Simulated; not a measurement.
# Second-order optical response of CdH2S2 (model structure)

How strongly does CdH2S2 (model structure) double the frequency of light? The structure is a model built here, which may or may not match a known phase.

Main program and level: unnamed code; DFT, PBE, plane-wave PAW, default files, scalar-relativistic, independent-particle optical response without local fields.

### 1. The starting structure

The cell holds 5 atoms: 1 Cd, 2 S and 2 H. Its edges and angles: a = 4.330 Å, b = 4.330 Å, c = 33.753 Å, α = 90.0°, β = 90.0°, γ = 59.1°. All O replaced by S in a single layer of CdH2O2. Vacuum lies along c. The height across the vacuum is the one that the program set for its solve, not the one typed.

### 2. Relaxation

Spectra hang on bond lengths, so the cell is first brought to its minimum.

This step: DFT, PBE, plane-wave PAW, default files, scalar-relativistic, relaxation.

input.yaml reads:

```yaml
crystal:
  lattice:
    - [4.33039271, 0.0, 0.0]
    - [2.22193568, 3.71689425, 0.0]
    - [0.0, 0.0, 20.12061827]
  atoms:
    - { symbol: Cd, position: [0.31739198, 0.32824498, 0.5] }
    - { symbol: S, position: [0.0, 0.0, 0.56778171] }
    - { symbol: S, position: [0.64563695, 0.64563695, 0.43221829] }
    - { symbol: H, position: [0.09091684, 0.91059284, 0.62366516] }
    - { symbol: H, position: [0.73504411, 0.55472011, 0.37633484] }
  periodic: [true, true, false]
kpoints:
  mp_grid: { grid: [7, 7, 1] }
scf:
  occupations: { method: fermi_dirac, width: 0.05 }
hamiltonian:
  xc: pbe
  pseudopotentials: { kind: paw }
output:
  forces: true
  stress: true
relax:
  f_tol: 0.02
  max_steps: 50
  cell: {}
```

Command:

```console
dft run input.yaml --threads 4 --pin off --max-ram 8192MiB --backend cpu --events-out ev --progress --plain --runs-dir out
```

Numbers of over 12 decimals in the logs are rounded to 6 here.

What it wrote:

```text
[...]
cell:  # Å, volume = 519.3044 Å³
    - [4.172504, -0.105502, 0]
    - [2.050367, 3.635507, 0]
    - [0, 0, 33.752878]
  atoms:
    - { symbol: Cd, position: [0.354637, 0.291000, 0.298058] }
    - { symbol: S, position: [0.023770, -0.043684, 0.335249] }
    - { symbol: S, position: [0.689321, 0.621867, 0.260867] }
    - { symbol: H, position: [0.041452, 0.965827, 0.375242] }
    - { symbol: H, position: [0.679810, 0.604185, 0.220874] }
[key lines of the parts left out:]
SCF converged after 6 iterations
Free energy (F): -10091.614400 eV
Fermi energy:    -3.616578 eV
P = ½ c Tr σ = 0.0061 N/m
```

Wall time 16 s (4 threads of AMD EPYC 9R45, shared host); peak memory 0.87 GiB; 58 s of CPU time.

With the open boundary the program solves in a cell lengthened to 33.8 Å along the normal; volumes below are of that cell.

Relaxation path:

| step | energy less that of the first step (eV) | largest force component (eV/Å) | volume (Å³) |
| --- | --- | --- | --- |
| 1 | 0.0000 | 6.5647 | 543.27 |
| 2 | -0.8908 | 1.8805 | 535.11 |
| 3 | -0.8562 | 1.4708 | 529.49 |
| 4 | -0.9948 | 0.7754 | 529.54 |
| 5 | -1.0346 | 0.2394 | 524.23 |
| 6 | -1.0436 | 0.1421 | 522.20 |
| 7 | -1.0533 | 0.0861 | 519.91 |
| 8 | -1.0556 | 0.2740 | 516.59 |
| 9 | -1.0600 | 0.0088 | 519.30 |
| 10* | -1.0585 | 0.0090 | 519.30 |

Relaxation steps marked * repeat the geometry before them on a plane-wave basis chosen anew for their cell, so energy and pressure can jump there. Relaxation step 3 was tried and not accepted.

Forces are held to the 2 operations that the run works with; a distortion that breaks them can't arise in this run.

| cell as run | before | after | change |
| --- | --- | --- | --- |
| a (Å) | 4.330 | 4.174 | -3.6 % |
| b (Å) | 4.330 | 4.174 | -3.6 % |
| γ (°) | 59.13 | 62.03 | +4.9 % |

The atoms that moved most (Å, along periodic axes as changes of fractional coordinates times the final cell, across vacuum about the mean position):

| atom | dx | dy | dz | length |
| --- | --- | --- | --- | --- |
| H5 | -0.129 | 0.186 | -0.117 | 0.255 |
| H4 | -0.093 | 0.206 | 0.117 | 0.255 |
| S3 | 0.134 | -0.091 | 0.109 | 0.195 |
| S2 | 0.010 | -0.161 | -0.109 | 0.195 |
| Cd1 | 0.079 | -0.139 | 0.000 | 0.160 |

Final coordinates:

```cif
data_structure
_symmetry_space_group_name_H-M 'P 1'
_symmetry_Int_Tables_number 1
_cell_length_a 4.1738
_cell_length_b 4.1738
_cell_length_c 33.7529
_cell_angle_alpha 90.000
_cell_angle_beta 90.000
_cell_angle_gamma 62.026
_cell_volume 519.30
loop_
_atom_site_label
_atom_site_type_symbol
_atom_site_fract_x
_atom_site_fract_y
_atom_site_fract_z
_atom_site_occupancy
Cd1 Cd 0.35464 0.29100 0.29806 1
S2 S 0.02377 0.95632 0.33525 1
S3 S 0.68932 0.62187 0.26087 1
H4 H 0.04145 0.96583 0.37524 1
H5 H 0.67981 0.60418 0.22087 1
```

The relaxation ends with a largest force component of 0.0090 eV/Å.

### 3. Ground state and bands

First the ground state: is it a metal or has it a gap?

This step: DFT, PBE, plane-wave PAW, default files, scalar-relativistic, ground state.

input.yaml reads:

```yaml
crystal:
  lattice:
    - [4.1725035317, -0.1055021057, 0.0]
    - [2.0503669983, 3.6355070607, 0.0]
    - [0.0, 0.0, 20.21]
  atoms:
    - { symbol: Cd, position: [0.3546367692, 0.2910001828, 0.5] }
    - { symbol: S, position: [0.0237698573, -0.0436843602, 0.562113188] }
    - { symbol: S, position: [0.6893213122, 0.6218670947, 0.437886812] }
    - { symbol: H, position: [0.04145209, 0.9658271006, 0.6289058883] }
    - { symbol: H, position: [0.6798098514, 0.604184862, 0.3710941117] }
kpoints:
  mp_grid: { grid: [7, 7, 1] }
  band_path:
    path:
      - [0.0, 0.0, 0.0]
      - [0.34035164, -0.34035164, 0.0]
      - [0.65964836, 0.34035164, 0.0]
      - [0.5, 0.5, 0.0]
      - [0.0, 0.0, 0.0]
    npoints: 15
scf:
  occupations: { method: fermi_dirac, width: 0.05 }
  n_extra_bands: 9
hamiltonian:
  xc: pbe
  pseudopotentials: { kind: paw }
output:
  forces: true
  stress: true
  populations: true
  write_bands: true
  write_density: true
  write_potential: true
  elf: true
  volumetric_format: npy
```

What it wrote:

```text
[...]
Crystal: 5 atoms, lattice volume = 310.941 Å³
Basis set: ecut = 420 eV, 6011 PW (Γ), exchange–correlation on 60×60×288 points (8 copies of the dense FFT grid, shifted against one another)
Bands: 26, of which v1, the nominal top of the filled ones, is band 17 counted from 1 (16 counted from 0)
[...]
k-points: 16 of 49 (time reversal used)
[...]
SCF 1 converged in 7 iterations: F = -10091.614420 eV  dr2 = 3.21e-8
[...]
SCF converged after 7 iterations
Free energy (F): -10091.614420 eV
[...]
Fermi energy:    -1.060460 eV
[...]
```

Wall time 2.7 s (4 threads); peak memory 0.76 GiB; 10 s of CPU time.

Numbers from this step:

- free energy: -10091.6144 eV
- Fermi energy: -1.060 eV
- gap by band count: 2.265 eV
- electrons: 34
- symmetry operations: 2
- gap on the k-mesh: 2.265 eV
- gap on the path: 2.272 eV
- least direct gap on the path: 2.545 eV

There is a gap, 2.27 eV on the path. The cell is left with forces up to 0.01 eV/Å after its relaxation.

### 4. Spectrum

With the density converged, the vertical transitions are summed over the zone.

This step: DFT, PBE, plane-wave PAW, default files, scalar-relativistic, independent-particle optical response without local fields.

input.yaml, the sections that differ from step 3:

```yaml
kpoints:
  mp_grid: { grid: [7, 7, 1] }
scf:
  occupations: { method: fixed }
output:
  optics:
    e_range: [0, 12]
    de: 0.05
    sigma: 0.1
    nscf_kmesh: { grid: [10, 10, 1] }
    bands: { spectra_wanted_up_to: 12 }
# crystal, hamiltonian: as in step 3
```

What it wrote:

```text
[...]
Crystal: 5 atoms, lattice volume = 310.941 Å³
Basis set: ecut = 420 eV, 6011 PW (Γ)
Bands: 22, of which v1, the nominal top of the filled ones, is band 17 counted from 1 (16 counted from 0)
Symmetry: 2 space group operations
[...]
k-points: 16 of 49 (time reversal used)
[...]
SCF iter   1: F=—  HF=-10091.614963 eV  |F-HF|=—  |Δ(HF+E_count)|=         —  Δρ=1.01e-3  dr2=1.54e-2  ethr=1.77e-3  ⟨swp⟩=5.1  Hψ=1596  notcnv=0  defer=36
[...]
SCF iter  10: F=-10091.614498 eV  HF=-10091.614498 eV  |F-HF|=1.09e-11  |Δ(HF+E_count)|=  2.22e-10  Δρ=2.49e-8  dr2=1.55e-12  ethr=1.00e-12  ⟨swp⟩=11.7  Hψ=1750  notcnv=0
SCF 1 converged in 10 iterations: F = -10091.614498 eV  dr2 = 1.55e-12
[...]
NSCF: frozen V_eff on 31 k-points
[...]
output.optics: what the bands over the 59 summed would add to eps1, eps2 and the energy-loss function is held between a lower and an upper bound (8 Lanczos steps). eps1, eps2 and their loss function (loss_summed_bands) are given on every row as the summed bands alone make them. Along an axis, on a row where the two bounds hold the loss function to about 1 % of the greater of itself and 0.5 % of |1/eps|, its cell (loss_completed) is given, with the completed eps1 and eps2 that it is formed of (a cell that is left empty reads nan in the table and null in the record). The two bounds hold it so along every axis on all 241 rows up to 12.000 eV. [rest of the remark cut]
SCF converged after 10 iterations
Free energy (F): -10091.614498 eV
[...]
Internal energy: -10091.614498 eV  (E = F + TS)
E sigma→0 (E₀):  -10091.614498 eV
Fermi energy:    -2.240411 eV
[...]
--- Band table (eV; the first three rows and the last of 16) ---
  k-point 0: bands = [... 13 lower, -2.8877, -2.8658, -2.5906, -2.5206, 0.0245, 1.3973, 1.8343, 2.1681, ... 1 higher]
  k-point 1: bands = [... 13 lower, -3.7157, -3.1920, -2.8325, -2.3805, 0.6174, 1.9332, 1.9816, 2.2426, ... 1 higher]
  k-point 2: bands = [... 13 lower, -4.7508, -3.6608, -3.5264, -2.2746, 1.3336, 1.9613, 2.4009, 3.1841, ... 1 higher]
  k-point 15: bands = [... 13 lower, -5.4031, -4.2004, -3.8527, -2.6950, 1.4400, 2.6435, 2.8580, 4.3090, ... 1 higher]
```

It took 15 s on 4 threads; peak memory 1.3 GiB; 56 s of CPU time.

Read-outs, printed or worked out from the files:

| Quantity | Value |
| --- | --- |
| static polarisability along x | 1.937 Å |
| onset (0.5 % absorbance, or the direct gap if higher) | 2.684 eV |
| strongest absorbance peak | 5.229 eV |
| peak absorbance | 16.64 % |
| least direct gap on the mesh | 2.545 eV |
| bands summed | 59 |
| spectra valid up to | 16.65 eV |
| program's estimate of the k-sum error in Im epsilon | 0.15 % |
| electrons in the f-sum | 15.20 |

The absorbance of the free sheet has structure finer than the step of the table below, so its rows give means over 0.5 eV, whole bins alone (the curve runs from 0 to 12 eV). Peaks (eV: height): E ∥ x 5.25: 16.5, 6.85: 10.5, 11.80: 7.98; E ∥ y 5.25: 16.3, 6.85: 10.6, 11.55: 8.13.

Table of absorbance of the free sheet by photon energy; means over each step:

| photon energy (eV) | E ∥ x (%) | E ∥ y (%) |
| --- | --- | --- |
| 2.0 | 0 | 0 |
| 2.5 | 0.169 | 0.227 |
| 3.0 | 2.11 | 2.12 |
| 3.5 | 2.37 | 2.38 |
| 4.0 | 3.94 | 3.64 |
| 4.5 | 7.55 | 7.55 |
| 5.0 | 10.4 | 10.5 |
| 5.5 | 10.5 | 10.1 |
| 6.0 | 5.86 | 5.67 |
| 6.5 | 8.13 | 8.56 |
| 7.0 | 9.35 | 9.56 |
| 7.5 | 7.78 | 8.06 |
| 8.0 | 8.45 | 8.12 |
| 8.5 | 8.19 | 8.03 |
| 9.0 | 8.13 | 7.91 |
| 9.5 | 6.83 | 6.79 |
| 10.0 | 6.35 | 6.33 |
| 10.5 | 5.38 | 5.56 |
| 11.0 | 4.87 | 4.97 |
| 11.5 | 6.93 | 7.15 |

### 5. Second-order susceptibility

The static χ(2) follows from first-order wave functions by the 2n+1 theorem, local fields included.

This step: DFT, PBE, plane-wave PAW, default files, scalar-relativistic, static second-order response by perturbation theory.

input.yaml, as its differences from that of step 4:

```diff
@@ -11,2 +11,3 @@
     - { symbol: H, position: [0.6798098514, 0.604184862, 0.3710941117] }
+  periodic: [true, true, false]
 kpoints:
@@ -18,8 +19,3 @@
   pseudopotentials: { kind: paw }
-output:
-  optics:
-    e_range: [0, 12]
-    de: 0.05
-    sigma: 0.1
-    nscf_kmesh: { grid: [10, 10, 1] }
-    bands: { spectra_wanted_up_to: 12 }
+dielectric:
+  raman: true
```

What it wrote:

```text
[...]
Crystal: 5 atoms, lattice volume = 526.503 Å³
Basis set: ecut = 420 eV, 10151 PW (Γ), exchange–correlation on 60×60×480 points (8 copies of the dense FFT grid, shifted against one another)
Bands: 22, of which v1, the nominal top of the filled ones, is band 17 counted from 1 (16 counted from 0)
[...]
k-points: 25 of 49 (irreducible under 1 space group operation, time reversal used)
[...]
SCF 1 converged in 10 iterations: F = -10091.614403 eV  dr2 = 5.81e-12
[...]
DFPT response loops at Γ: preconditioner auto → none (the input reference at scf.mixing.eps_inf says where Resta's filter doesn't serve); β = 0.50; Broyden in place of MSR1
[...]
Bands: 18, of which v1, the nominal top of the filled ones, is band 17 counted from 1 (16 counted from 0)
k-points: 196 of 392 (irreducible under 1 space group operation, time reversal used)
[...]
SCF 1 converged in 6 iterations: F = -10091.608224 eV  dr2 = 2.54e-11
[...]
SCF converged after 10 iterations
Free energy (F): -10091.614403 eV
[...]
Fermi energy:    -4.796378 eV
[...]
ε∞ (high-frequency dielectric tensor):
[...]
α∞ (the layer's polarisability for a field applied outside it; Å, Gaussian; ε∞ is over the cell's 34.221 Å):
[...]
solved inside a basis spanned on kpoints, on 14×14×2 k-points: ε∞ is read to err by 3.1e-3, Z* by 2.2e-2 e (field_mesh: kpoints solves on kpoints); Z* is corrected for what the basis lacks
[...]
```

Wall time 8.2 min (4 threads); peak memory 4 GiB; 28 min of CPU time.

Read-outs, printed or worked out from the files:

- largest chi(2) component at low energy: 0.08809 nm pm/V

Static second-order susceptibility, cell value times cell height. Chi2, by row:

| component | χ(2) (nm·pm/V) |
| --- | --- |
| yyy | -0.09 |

### 6. Results

```yaml
gap_on_the_path: 2.27 eV
least_direct_gap_on_the_path: 2.54 eV
static_polarisability_along_x: 1.94 Å
onset_0p5_absorbance_or_the_direct_gap_if_higher: 2.68 eV
strongest_absorbance_peak: 5.23 eV
peak_absorbance: 16.6 %
largest_chi_2_component_at_low_energy_second_order_susceptibility: 0.0881 nm pm/V
```

**Reading.** The largest component at low energy is 0.0881 nm pm/V. In the base spectrum excitons and phonon-assisted transitions are missing, and so are local fields; PBE gaps are as a rule too small, which pulls the onset down and the polarisability up. In the base run ε includes the program's bounded estimate of what the bands above those summed add. In the base run the cell is 20.2 Å high, and the in-plane polarisability is (ε − 1) times that height over 4π; a run in another cell uses its own height.

[Logs are printed without paths, hosts, clocks, repeated set-up lines and the standing remarks that a program may print on its own settings, such as how far it seeks lower states.]

[Hosts, paths, dates, database ids (printed as entryN), source tags and the programs' standing remarks are cut or masked in the printed files.]
